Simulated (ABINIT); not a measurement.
## Beyond one shot: PbI2 (P-3m1)

Aim: iterate the self-energy on PbI2 (P-3m1) and follow the gap from cycle to cycle.

Calculated with ABINIT 10.8.3; PBE and many-body steps on it, plane waves.

Most raw output is cut from this account.

## Step 1: Starting point

The structure is trigonal, space group P-3m1 (No. 164). Conventional cell: a = 4.555 Å, b = 4.555 Å, c = 6.977 Å, α = 90.00°, β = 90.00°, γ = 120.00°. Nearest to Pb lie 6 I at 3.21 Å. Nearest to I lie 3 Pb at 3.21 Å. Farther neighbours and most contacts between anions are not listed.

The cell and positions come from the Crystallography Open Database and are kept as given unless a step says otherwise. Spin-orbit coupling is left out unless a step names it.

## Step 2: Empty states on the mesh, 3×3×2 mesh, 199 bands

This step: ABINIT 10.8.3; DFT, PBE, plane waves, norm-conserving pseudopotentials.

The sums over transitions need many empty states on a uniform mesh; this step solves for them.

Input file run.abi:

```
acell 3*1.0 Angstrom
rprim 
  4.554999999978 0.000000000005 0.000000000000
  -2.277499999993 3.944745714217 0.000000000000
  0.000000000000 0.000000000000 6.977000000000
ntypat 2
znucl 82 53
natom 3
typat 1 2 2
xred 
  0.000000000000 0.000000000000 0.000000000000
  0.333333333333 0.666666666667 0.265000000000
  0.666666666667 0.333333333333 0.735000000000
pp_dirpath "pseudos"
pseudos "Pb.upf, I.upf"
ecut 34
ngkpt 3 3 2
nshiftk 1
shiftk 0 0 0
kptopt 1
chksymbreak 0
iscf -2
irdden 1
istwfk *1
nband 199
nbdbuf 18
tolwfr 1e-09
nstep 60
prtvol 0
indata_prefix "in"
outdata_prefix "out"
tmpdata_prefix "tmp"
```

Command:

```bash
$ OMP_NUM_THREADS=1 mpirun -n 8 abinit run.abi > log
```

Run time: 54 s. Hardware: 8 MPI ranks of AMD EPYC 9R45, shared host; peak memory 0.91 GiB.

Numbers from this step:

```yaml
gap: 2.233 eV
k_of_the_valence_top: 0, 0, 0.5
k_of_the_conduction_bottom: 0, 0, 0.5
least_direct_gap: 2.233 eV
k_points_computed: 6
lowest_point_of_the_top_converged_band_above_the_valence_top: 56.7025 eV
```

On this mesh the gap is 2.233 eV.

The density comes from a self-consistent run that is not shown.

## Step 3: Screening, 3×3×2 mesh, 181 bands, screening to 108.8 eV

The RPA dielectric matrix is built and inverted for each q.

This step: RPA screening on PBE, plane waves, norm-conserving pseudopotentials.

run.abi: that of step 2 with these lines changed.

```diff
@@ -21,10 +21,11 @@
 chksymbreak 0
-iscf -2
-irdden 1
 istwfk *1
-nband 199
-nbdbuf 18
-tolwfr 1e-09
-nstep 60
-prtvol 0
+occopt 1
+irdwfk 1
+optdriver 3
+nband 181
+ecuteps 4
+inclvkb 2
+awtr 1
+symchi 1
 indata_prefix "in"
```

Wall time 26 s (8 MPI ranks); peak memory 2.5 GiB.

Numbers from this step:

| Property | Result |
| --- | --- |
| ε∞ with local fields, on this mesh, along the program's q direction | 6.083 |
| the same without local fields | 7.548 |
| plasma frequency | 28.14 eV |
| plane waves in the screening matrix | 311 |

Local fields lower ε∞ by 19 %. On a Γ-centred mesh this coarse the value itself is usually too large, while a short band sum pulls it down.

## Step 4: G0W0

The self-energy is evaluated for the states that the input lists, and the levels follow from it, in one-shot runs by the linearised quasiparticle equation.

This step: G0W0 on PBE, plane waves, norm-conserving pseudopotentials.

run.abi: that of step 3 with these lines changed.

```diff
@@ -24,8 +24,17 @@
 irdwfk 1
-optdriver 3
+optdriver 4
 nband 181
+gwcalctyp 0
+ecutsigx 34
+symsigma 1
+nkptgw 2
+kptgw 
+  0.0000000000 0.0000000000 0.5000000000
+  0.0000000000 0.0000000000 0.0000000000
+bdgw 
+  34 39
+  34 39
 ecuteps 4
-inclvkb 2
-awtr 1
-symchi 1
+irdscr 1
+ppmodel 1
 indata_prefix "in"
```

It took 7.9 s on 8 MPI ranks; peak memory 1.9 GiB.

Numbers from this step:

| Property | Result |
| --- | --- |
| G0W0 gap on the points computed | 3.018 eV |
| starting gap on the mesh | 2.233 eV |
| k of the valence top | 0, 0, 0.5 |
| k of the conduction bottom | 0, 0, 0.5 |
| Z at the valence top | 0.805 |
| Z at the conduction bottom | 0.826 |
| least direct G0W0 gap on the computed points | 3.018 eV |

The gap on the mesh goes from 2.23 eV to 3.02 eV, a correction of +0.79 eV.

## Step 5: QSGW, cycle 1

This step: QSGW on PBE, plane waves, norm-conserving pseudopotentials.

run.abi: that of step 4 with these lines changed.

```diff
@@ -26,12 +26,20 @@
 nband 181
-gwcalctyp 0
+gwcalctyp 28
 ecutsigx 34
-symsigma 1
-nkptgw 2
+symsigma 0
+nkptgw 6
 kptgw 
+  0.0000000000 0.0000000000 0.0000000000
+  0.3333333333 0.0000000000 0.0000000000
+  0.3333333333 0.3333333333 0.0000000000
   0.0000000000 0.0000000000 0.5000000000
-  0.0000000000 0.0000000000 0.0000000000
+  0.3333333333 0.0000000000 0.5000000000
+  0.3333333333 0.3333333333 0.5000000000
 bdgw 
-  34 39
-  34 39
+  30 42
+  30 42
+  30 42
+  30 42
+  30 42
+  30 42
 ecuteps 4
@@ -39,2 +47,3 @@
 ppmodel 1
+rhoqpmix 0.3
 indata_prefix "in"
```

The job ended after 42 s (8 MPI ranks; peak memory 3.3 GiB).

This step gave:

```yaml
quasiparticle_gap_on_the_mesh: 3.19 eV
gap_of_the_density_functional_on_the_mesh: 2.233 eV
k_of_the_valence_top: 0, 0, 0.5
k_of_the_conduction_bottom: 0, 0, 0.5
z_at_the_valence_top: 1
z_at_the_conduction_bottom: 1
least_direct_quasiparticle_gap_on_the_computed_points: 3.19 eV
```

Against G0W0 in ABINIT (3×3×2 mesh, 181 bands, screening to 108.8 eV, Godby-Needs plasmon pole), the gap moves by +0.172 eV.

## Step 6: Screening, 3×3×2 mesh, 181 bands, screening to 108.8 eV

This step: RPA screening on PBE, plane waves, norm-conserving pseudopotentials.

Input file run.abi:

```
acell 3*1.0 Angstrom
rprim 
  4.554999999978 0.000000000005 0.000000000000
  -2.277499999993 3.944745714217 0.000000000000
  0.000000000000 0.000000000000 6.977000000000
ntypat 2
znucl 82 53
natom 3
typat 1 2 2
xred 
  0.000000000000 0.000000000000 0.000000000000
  0.333333333333 0.666666666667 0.265000000000
  0.666666666667 0.333333333333 0.735000000000
pp_dirpath "pseudos"
pseudos "Pb.upf, I.upf"
ecut 34
ngkpt 3 3 2
nshiftk 1
shiftk 0 0 0
kptopt 1
chksymbreak 0
istwfk *1
occopt 1
irdwfk 1
optdriver 3
nband 181
ecuteps 4
inclvkb 2
awtr 1
symchi 1
gwcalctyp 28
mbpt_sciss 1.199 eV
nqptdm 1
qptdm 
  0 0 0
indata_prefix "in"
outdata_prefix "out"
tmpdata_prefix "tmp"
```

Elapsed: 17 s, on 8 MPI ranks; peak memory 2.7 GiB; 2.2 min of CPU time.

This step gave:

| Quantity | Value |
| --- | --- |
| ε∞ with local fields, on this mesh, along the program's q direction | 5.103 |
| the same without local fields | 6.191 |
| plasma frequency | 28.14 eV |
| plane waves in the screening matrix | 311 |

This screening uses the functional's bands under a rigid shift, the mean opening of the cycle before.

## Step 7: Screening, 3×3×2 mesh, 181 bands, screening to 108.8 eV

This step: RPA screening on PBE from quasiparticle energies and orbitals, plane waves, norm-conserving pseudopotentials.

run.abi: that of step 6 with these lines changed.

```diff
@@ -30,7 +30,11 @@
 symchi 1
+irdqps 1
 gwcalctyp 28
-mbpt_sciss 1.199 eV
-nqptdm 1
+nqptdm 5
 qptdm 
-  0 0 0
+  0.3333333333 0.0000000000 0.0000000000
+  0.3333333333 0.3333333333 0.0000000000
+  0.0000000000 0.0000000000 0.5000000000
+  0.3333333333 0.0000000000 0.5000000000
+  0.3333333333 0.3333333333 0.5000000000
 indata_prefix "in"
```

Input file mrgscr.stdin:

```
2
merged
q0_SCR
out_SCR
1
```

Command:

```bash
$ OMP_NUM_THREADS=1 mpirun -n 8 abinit run.abi > log; mrgscr < mrgscr.stdin
```

Wall time 14 s (8 MPI ranks); peak memory 2.4 GiB.

This step gave:

* plasma frequency: 28.14 eV
* plane waves in the screening matrix: 311

This screening reads the quasiparticle levels of the cycle before.

## Step 8: QSGW, cycle 2

The corrected levels of the last cycle go back in.

This step: QSGW on PBE, plane waves, norm-conserving pseudopotentials.

run.abi: that of step 7 with these lines changed.

```diff
@@ -24,12 +24,10 @@
 irdwfk 1
-optdriver 3
+optdriver 4
 nband 181
-ecuteps 4
-inclvkb 2
-awtr 1
-symchi 1
-irdqps 1
 gwcalctyp 28
-nqptdm 5
-qptdm 
+ecutsigx 34
+symsigma 0
+nkptgw 6
+kptgw 
+  0.0000000000 0.0000000000 0.0000000000
   0.3333333333 0.0000000000 0.0000000000
@@ -39,2 +37,14 @@
   0.3333333333 0.3333333333 0.5000000000
+bdgw 
+  30 42
+  30 42
+  30 42
+  30 42
+  30 42
+  30 42
+ecuteps 4
+irdscr 1
+ppmodel 1
+irdqps 1
+rhoqpmix 0.3
 indata_prefix "in"
```

Command:

```bash
$ OMP_NUM_THREADS=1 mpirun -n 8 abinit run.abi > log
```

Wall time 43 s (8 MPI ranks); peak memory 3.3 GiB.

This step gave:

```
quasiparticle gap on the mesh                         : 3.323 eV
gap of the density functional on the mesh             : 2.233 eV
k of the valence top                                  : 0, 0, 0.5
k of the conduction bottom                            : 0, 0, 0.5
least direct quasiparticle gap on the computed points : 3.323 eV
```

Against the cycle before, the gap moves by +0.133 eV.

## Step 9: Screening, 3×3×2 mesh, 181 bands, screening to 108.8 eV

This step: RPA screening on PBE, plane waves, norm-conserving pseudopotentials.

Input file run.abi:

```
acell 3*1.0 Angstrom
rprim 
  4.554999999978 0.000000000005 0.000000000000
  -2.277499999993 3.944745714217 0.000000000000
  0.000000000000 0.000000000000 6.977000000000
ntypat 2
znucl 82 53
natom 3
typat 1 2 2
xred 
  0.000000000000 0.000000000000 0.000000000000
  0.333333333333 0.666666666667 0.265000000000
  0.666666666667 0.333333333333 0.735000000000
pp_dirpath "pseudos"
pseudos "Pb.upf, I.upf"
ecut 34
ngkpt 3 3 2
nshiftk 1
shiftk 0 0 0
kptopt 1
chksymbreak 0
istwfk *1
occopt 1
irdwfk 1
optdriver 3
nband 181
ecuteps 4
inclvkb 2
awtr 1
symchi 1
gwcalctyp 28
mbpt_sciss 1.305 eV
nqptdm 1
qptdm 
  0 0 0
indata_prefix "in"
outdata_prefix "out"
tmpdata_prefix "tmp"
```

Elapsed: 17 s, on 8 MPI ranks; peak memory 2.7 GiB; 2.2 min of CPU time.

Numbers from this step:

| Property | Result |
| --- | --- |
| ε∞ with local fields, on this mesh, along the program's q direction | 5.036 |
| the same without local fields | 6.100 |
| plasma frequency | 28.14 eV |
| plane waves in the screening matrix | 311 |

This screening uses the functional's bands under a rigid shift, the mean opening of the cycle before.

## Step 10: Screening, 3×3×2 mesh, 181 bands, screening to 108.8 eV

This step: RPA screening on PBE from quasiparticle energies and orbitals, plane waves, norm-conserving pseudopotentials.

run.abi: that of step 9 with these lines changed.

```diff
@@ -30,7 +30,11 @@
 symchi 1
+irdqps 1
 gwcalctyp 28
-mbpt_sciss 1.305 eV
-nqptdm 1
+nqptdm 5
 qptdm 
-  0 0 0
+  0.3333333333 0.0000000000 0.0000000000
+  0.3333333333 0.3333333333 0.0000000000
+  0.0000000000 0.0000000000 0.5000000000
+  0.3333333333 0.0000000000 0.5000000000
+  0.3333333333 0.3333333333 0.5000000000
 indata_prefix "in"
```

mrgscr.stdin is that of step 7.

Command:

```bash
$ OMP_NUM_THREADS=1 mpirun -n 8 abinit run.abi > log; mrgscr < mrgscr.stdin
```

Elapsed: 15 s, on 8 MPI ranks; peak memory 2.4 GiB; 1.9 min of CPU time.

Numbers from this step:

```yaml
plasma_frequency: 28.14 eV
plane_waves_in_the_screening_matrix: 311
```

This screening reads the quasiparticle levels of the cycle before.

## Step 11: QSGW, cycle 3

This step: QSGW on PBE, plane waves, norm-conserving pseudopotentials.

run.abi: that of step 10 with these lines changed.

```diff
@@ -24,12 +24,10 @@
 irdwfk 1
-optdriver 3
+optdriver 4
 nband 181
-ecuteps 4
-inclvkb 2
-awtr 1
-symchi 1
-irdqps 1
 gwcalctyp 28
-nqptdm 5
-qptdm 
+ecutsigx 34
+symsigma 0
+nkptgw 6
+kptgw 
+  0.0000000000 0.0000000000 0.0000000000
   0.3333333333 0.0000000000 0.0000000000
@@ -39,2 +37,14 @@
   0.3333333333 0.3333333333 0.5000000000
+bdgw 
+  30 42
+  30 42
+  30 42
+  30 42
+  30 42
+  30 42
+ecuteps 4
+irdscr 1
+ppmodel 1
+irdqps 1
+rhoqpmix 0.3
 indata_prefix "in"
```

Command:

```bash
$ OMP_NUM_THREADS=1 mpirun -n 8 abinit run.abi > log
```

Run time: 43 s. Hardware: 8 MPI ranks; peak memory 3.3 GiB; 5.7 min of CPU time.

Numbers from this step:

* quasiparticle gap on the mesh: 3.357 eV
* gap of the density functional on the mesh: 2.233 eV
* k of the valence top: 0, 0, 0.5
* k of the conduction bottom: 0, 0, 0.5
* least direct quasiparticle gap on the computed points: 3.357 eV

Against the cycle before, the gap moves by +0.034 eV.

## Step 12: Screening, 3×3×2 mesh, 181 bands, screening to 108.8 eV

This step: RPA screening on PBE, plane waves, norm-conserving pseudopotentials.

Input file run.abi:

```
acell 3*1.0 Angstrom
rprim 
  4.554999999978 0.000000000005 0.000000000000
  -2.277499999993 3.944745714217 0.000000000000
  0.000000000000 0.000000000000 6.977000000000
ntypat 2
znucl 82 53
natom 3
typat 1 2 2
xred 
  0.000000000000 0.000000000000 0.000000000000
  0.333333333333 0.666666666667 0.265000000000
  0.666666666667 0.333333333333 0.735000000000
pp_dirpath "pseudos"
pseudos "Pb.upf, I.upf"
ecut 34
ngkpt 3 3 2
nshiftk 1
shiftk 0 0 0
kptopt 1
chksymbreak 0
istwfk *1
occopt 1
irdwfk 1
optdriver 3
nband 181
ecuteps 4
inclvkb 2
awtr 1
symchi 1
gwcalctyp 28
mbpt_sciss 1.328 eV
nqptdm 1
qptdm 
  0 0 0
indata_prefix "in"
outdata_prefix "out"
tmpdata_prefix "tmp"
```

Wall time 16 s (8 MPI ranks); peak memory 2.7 GiB; 2.2 min of CPU time.

This step gave:

- ε∞ with local fields, on this mesh, along the program's q direction: 5.022
- the same without local fields: 6.081
- plasma frequency: 28.14 eV
- plane waves in the screening matrix: 311

This screening uses the functional's bands under a rigid shift, the mean opening of the cycle before.

## Step 13: Screening, 3×3×2 mesh, 181 bands, screening to 108.8 eV

This step: RPA screening on PBE from quasiparticle energies and orbitals, plane waves, norm-conserving pseudopotentials.

run.abi: that of step 12 with these lines changed.

```diff
@@ -30,7 +30,11 @@
 symchi 1
+irdqps 1
 gwcalctyp 28
-mbpt_sciss 1.328 eV
-nqptdm 1
+nqptdm 5
 qptdm 
-  0 0 0
+  0.3333333333 0.0000000000 0.0000000000
+  0.3333333333 0.3333333333 0.0000000000
+  0.0000000000 0.0000000000 0.5000000000
+  0.3333333333 0.0000000000 0.5000000000
+  0.3333333333 0.3333333333 0.5000000000
 indata_prefix "in"
```

mrgscr.stdin is that of step 10.

Command:

```bash
$ OMP_NUM_THREADS=1 mpirun -n 8 abinit run.abi > log; mrgscr < mrgscr.stdin
```

The job ended after 15 s (8 MPI ranks; peak memory 2.4 GiB).

This step gave:

- plasma frequency: 28.14 eV
- plane waves in the screening matrix: 311

This screening reads the quasiparticle levels of the cycle before.

## Step 14: QSGW, cycle 4

This step: QSGW on PBE, plane waves, norm-conserving pseudopotentials.

run.abi: that of step 13 with these lines changed.

```diff
@@ -24,12 +24,10 @@
 irdwfk 1
-optdriver 3
+optdriver 4
 nband 181
-ecuteps 4
-inclvkb 2
-awtr 1
-symchi 1
-irdqps 1
 gwcalctyp 28
-nqptdm 5
-qptdm 
+ecutsigx 34
+symsigma 0
+nkptgw 6
+kptgw 
+  0.0000000000 0.0000000000 0.0000000000
   0.3333333333 0.0000000000 0.0000000000
@@ -39,2 +37,14 @@
   0.3333333333 0.3333333333 0.5000000000
+bdgw 
+  30 42
+  30 42
+  30 42
+  30 42
+  30 42
+  30 42
+ecuteps 4
+irdscr 1
+ppmodel 1
+irdqps 1
+rhoqpmix 0.3
 indata_prefix "in"
```

Command:

```bash
$ OMP_NUM_THREADS=1 mpirun -n 8 abinit run.abi > log
```

Wall time 43 s (8 MPI ranks); peak memory 3.3 GiB.

This step gave:

```yaml
quasiparticle_gap_on_the_mesh: 3.351 eV
gap_of_the_density_functional_on_the_mesh: 2.233 eV
k_of_the_valence_top: 0, 0, 0.5
k_of_the_conduction_bottom: 0, 0, 0.5
least_direct_quasiparticle_gap_on_the_computed_points: 3.351 eV
```

Against the cycle before, the gap moves by −0.006 eV.

## Step 15: Screening, 3×3×2 mesh, 181 bands, screening to 108.8 eV

This step: RPA screening on PBE, plane waves, norm-conserving pseudopotentials.

Input file run.abi:

```
acell 3*1.0 Angstrom
rprim 
  4.554999999978 0.000000000005 0.000000000000
  -2.277499999993 3.944745714217 0.000000000000
  0.000000000000 0.000000000000 6.977000000000
ntypat 2
znucl 82 53
natom 3
typat 1 2 2
xred 
  0.000000000000 0.000000000000 0.000000000000
  0.333333333333 0.666666666667 0.265000000000
  0.666666666667 0.333333333333 0.735000000000
pp_dirpath "pseudos"
pseudos "Pb.upf, I.upf"
ecut 34
ngkpt 3 3 2
nshiftk 1
shiftk 0 0 0
kptopt 1
chksymbreak 0
istwfk *1
occopt 1
irdwfk 1
optdriver 3
nband 181
ecuteps 4
inclvkb 2
awtr 1
symchi 1
gwcalctyp 28
mbpt_sciss 1.318 eV
nqptdm 1
qptdm 
  0 0 0
indata_prefix "in"
outdata_prefix "out"
tmpdata_prefix "tmp"
```

The job ended after 17 s (8 MPI ranks; peak memory 2.7 GiB).

This step gave:

```yaml
eps_infinity_with_local_fields_on_this_mesh_along_the_program_s_q_direction: 5.028
the_same_without_local_fields: 6.090
plasma_frequency: 28.14 eV
plane_waves_in_the_screening_matrix: 311
```

This screening uses the functional's bands under a rigid shift, the mean opening of the cycle before.

## Step 16: Screening, 3×3×2 mesh, 181 bands, screening to 108.8 eV

This step: RPA screening on PBE from quasiparticle energies and orbitals, plane waves, norm-conserving pseudopotentials.

run.abi: that of step 15 with these lines changed.

```diff
@@ -30,7 +30,11 @@
 symchi 1
+irdqps 1
 gwcalctyp 28
-mbpt_sciss 1.318 eV
-nqptdm 1
+nqptdm 5
 qptdm 
-  0 0 0
+  0.3333333333 0.0000000000 0.0000000000
+  0.3333333333 0.3333333333 0.0000000000
+  0.0000000000 0.0000000000 0.5000000000
+  0.3333333333 0.0000000000 0.5000000000
+  0.3333333333 0.3333333333 0.5000000000
 indata_prefix "in"
```

mrgscr.stdin is that of step 13.

Command:

```bash
$ OMP_NUM_THREADS=1 mpirun -n 8 abinit run.abi > log; mrgscr < mrgscr.stdin
```

The job ended after 14 s (8 MPI ranks; peak memory 2.4 GiB; 1.8 min of CPU time).

This step gave:

| Property | Result |
| --- | --- |
| plasma frequency | 28.14 eV |
| plane waves in the screening matrix | 311 |

This screening reads the quasiparticle levels of the cycle before.

## Step 17: QSGW, cycle 5

This step: QSGW on PBE, plane waves, norm-conserving pseudopotentials.

run.abi: that of step 16 with these lines changed.

```diff
@@ -24,12 +24,10 @@
 irdwfk 1
-optdriver 3
+optdriver 4
 nband 181
-ecuteps 4
-inclvkb 2
-awtr 1
-symchi 1
-irdqps 1
 gwcalctyp 28
-nqptdm 5
-qptdm 
+ecutsigx 34
+symsigma 0
+nkptgw 6
+kptgw 
+  0.0000000000 0.0000000000 0.0000000000
   0.3333333333 0.0000000000 0.0000000000
@@ -39,2 +37,14 @@
   0.3333333333 0.3333333333 0.5000000000
+bdgw 
+  30 42
+  30 42
+  30 42
+  30 42
+  30 42
+  30 42
+ecuteps 4
+irdscr 1
+ppmodel 1
+irdqps 1
+rhoqpmix 0.3
 indata_prefix "in"
```

Command:

```bash
$ OMP_NUM_THREADS=1 mpirun -n 8 abinit run.abi > log
```

Wall time 44 s (8 MPI ranks); peak memory 3.3 GiB; 5.8 min of CPU time.

Numbers from this step:

| Item | Value |
| --- | --- |
| quasiparticle gap on the mesh | 3.339 eV |
| gap of the density functional on the mesh | 2.233 eV |
| k of the valence top | 0, 0, 0.5 |
| k of the conduction bottom | 0, 0, 0.5 |
| least direct quasiparticle gap on the computed points | 3.339 eV |

Against the cycle before, the gap moves by −0.012 eV.

## Step 18: The runs together

Times are wall times on 8 MPI ranks of AMD EPYC 9R45, shared host, good to a factor of about two. A run's time includes the screening step that it read.

```
          run   mesh  bands  screening cutoff (eV)  DFT gap (eV)  gap on the mesh (eV)  direct (eV)  ε∞ used  time
         G0W0  3×3×2    181                  108.8         2.233                 3.018        3.018     6.08  34 s
QSGW, cycle 1  3×3×2    181                  108.8         2.233                 3.190        3.190     6.08  69 s
QSGW, cycle 2  3×3×2    181                  108.8         2.233                 3.323        3.323     5.10  74 s
QSGW, cycle 3  3×3×2    181                  108.8         2.233                 3.357        3.357     5.04  74 s
QSGW, cycle 4  3×3×2    181                  108.8         2.233                 3.351        3.351     5.02  74 s
QSGW, cycle 5  3×3×2    181                  108.8         2.233                 3.339        3.339     5.03  75 s
```

## Step 19: Results

- G0W0: 3.018 eV
- QSGW, cycle 1: 3.190 eV
- QSGW, cycle 2: 3.323 eV
- QSGW, cycle 3: 3.357 eV
- QSGW, cycle 4: 3.351 eV
- QSGW, cycle 5: 3.339 eV
- known limits: not at the basis limit; no spin-orbit coupling; coarse k mesh

**Reading.** Only the bands that the input lists are updated; the others, empty or deep, keep the functional's energies or take a rigid shift. QSGW ends at 3.34 eV, +0.32 eV from G0W0, after 5 cycles that took 5.7 min beside the first screening; the last moved the gap by 0.012 eV. Bands and cutoff are finite, so the gap is not at the basis limit. The miss can reach some tenths of an eV and take either sign; the mesh is an error of its own. The 3×3×2 mesh is coarse for this cell, which bears on the long-range parts of exchange and screening. Where an edge is built on 6p states of lead, bismuth or thallium, scalar-relativistic gaps usually stand too wide, by a few tenths to over one eV. In the updated screening the q = 0 part is built from Kohn-Sham bands under a rigid shift, the other q from the quasiparticle levels. The many-body steps are scalar-relativistic: spin-orbit coupling is not in them.

[Paths, hosts, dates, memory and timing lines, banners, echoed tables and standing remarks are left out of the program output.]

[Logs are printed without paths, hosts, clocks, repeated set-up lines and the standing remarks that a program may print on its own settings, such as how far it seeks lower states.]

[Runs of the session that timed out or met a known fault of the program may be left out.]

[Hosts, paths, dates, database ids (printed as entryN), source tags and the programs' standing remarks are cut or masked in the printed files.]

[G0W0 gaps are taken among the corrected bands and points alone; a level outside them can change the order at an edge.]

[Where the unnamed code stands beside ABINIT at settings called matched, ABINIT's density can come from a denser mesh and the files from another edition; pairs whose starting gaps differed by over 0.03 eV were left out, so agreement reads better than it is.]
